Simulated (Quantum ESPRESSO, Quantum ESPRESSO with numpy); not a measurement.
# Al2O3: Seebeck coefficient, 600 K against p-type doping, fitted and tested on a withheld row

System: Al2O3, 2 Al and 3 O in the cell, space group P-6m2. Cell as run: a = 2.865, b = 2.865, c = 7.980 Å, angles 90.0, 90.0, 120.0°, 5 atoms. From the study “Al2O3: band edges, effective masses and transport”.

Method: DFT PBEsol, scalar-relativistic, plane waves, GBRV ultrasoft pseudopotentials (Quantum ESPRESSO 7.5). Settings shared by all rows: cutoff 45 Ry. Semilocal functionals usually give gaps that are too small, and light masses that are too light along with them.

Mean of the diagonal.

Results; the value marked ? is withheld:

```csv
p-type doping (cm⁻³),"Seebeck coefficient, 600 K (μV/K)"
1.000e17,1040.5
1.000e18,842.1
3.000e18,747.4
1.000e19,643.7
3.000e19,549.0
1.000e20,445.4
3.000e20,351.1
1.000e21,?
```

**Question.** Choose a law, fit it, and give the withheld Seebeck coefficient, 600 K (p-type doping = 1.000e21 cm⁻³).

**Law.** For a non-degenerate semiconductor the Seebeck coefficient moves by (k/e) ln 10 = 198 μV/K for each decade of carriers, a straight line in log10 n. Only rows with |S| over 200 μV/K (a picked bound, near the onset of degeneracy) and past any maximum of |S| are used. In symbols, S = c0 + c1 log10 n, with Seebeck coefficient, 600 K in μV/K.

**Fit.** Least squares on 7 rows: the means are 18.9187 for log10 n and 659.886 for the value; the sums about the means are Sxx = 8.63634 and Sxy = -1712.67. So c1 = Sxy/Sxx = -198.31 and c0 = 659.886 − c1 × 18.9187 = 4411.65.

```csv
p-type doping (cm⁻³),log10 n,computed,fit,computed − fit
1.000e17,17,1040.5,1040.38,0.12
1.000e18,18,842.1,842.07,0.03
3.000e18,18.477,747.4,747.48,-0.08
1.000e19,19,643.7,643.76,-0.06
3.000e19,19.477,549.0,549.17,-0.17
1.000e20,20,445.4,445.45,-0.05
3.000e20,20.477,351.1,350.86,0.24
```

The slope is -198 μV/K a decade, 100 % of the non-degenerate 198.

**Prediction.** At p-type doping = 1.000e21 cm⁻³, log10 n = 21, so the law predicts 247.14 μV/K. The computed value is 248.7 μV/K, 1.56 above the prediction (0.6 % of it). The row lies beyond the fitted rows, so this is an extrapolation. The miss is 12 times the rms residual of the fit, 0.13.

Wall times in the study that this comes from, which may hold more runs than are used here (Quantum ESPRESSO's pw.x, PBEsol, Al2O3, 5 atoms, cutoff 45 Ry), all on 8 MPI ranks of Arm Neoverse V1, shared host:

| run | k-mesh | dense mesh | runs | wall time |
| --- | --- | --- | --- | --- |
| SCF | 9×9×2 | – | 2 | 3.6 to 3.9 s each |
| cell relaxation | 9×9×2 | – | 1 | 69 s |
| states at fixed density | 24×24×6 | 24×24×6 | 1 | 14 s |
| bands at fixed density | – | – | 4 | 3 to 10 s each |

Each time is that of one step. Some steps read the files of earlier runs, which need not all be listed here.

[Launcher and loader lines and one remark on files are left out of these logs.]

[Logs are printed without paths, hosts, clocks, repeated set-up lines and the standing remarks that a program may print on its own settings, such as how far it seeks lower states.]

[Hosts, paths, dates, database ids (printed as entryN), source tags and the programs' standing remarks are cut or masked in the printed files.]
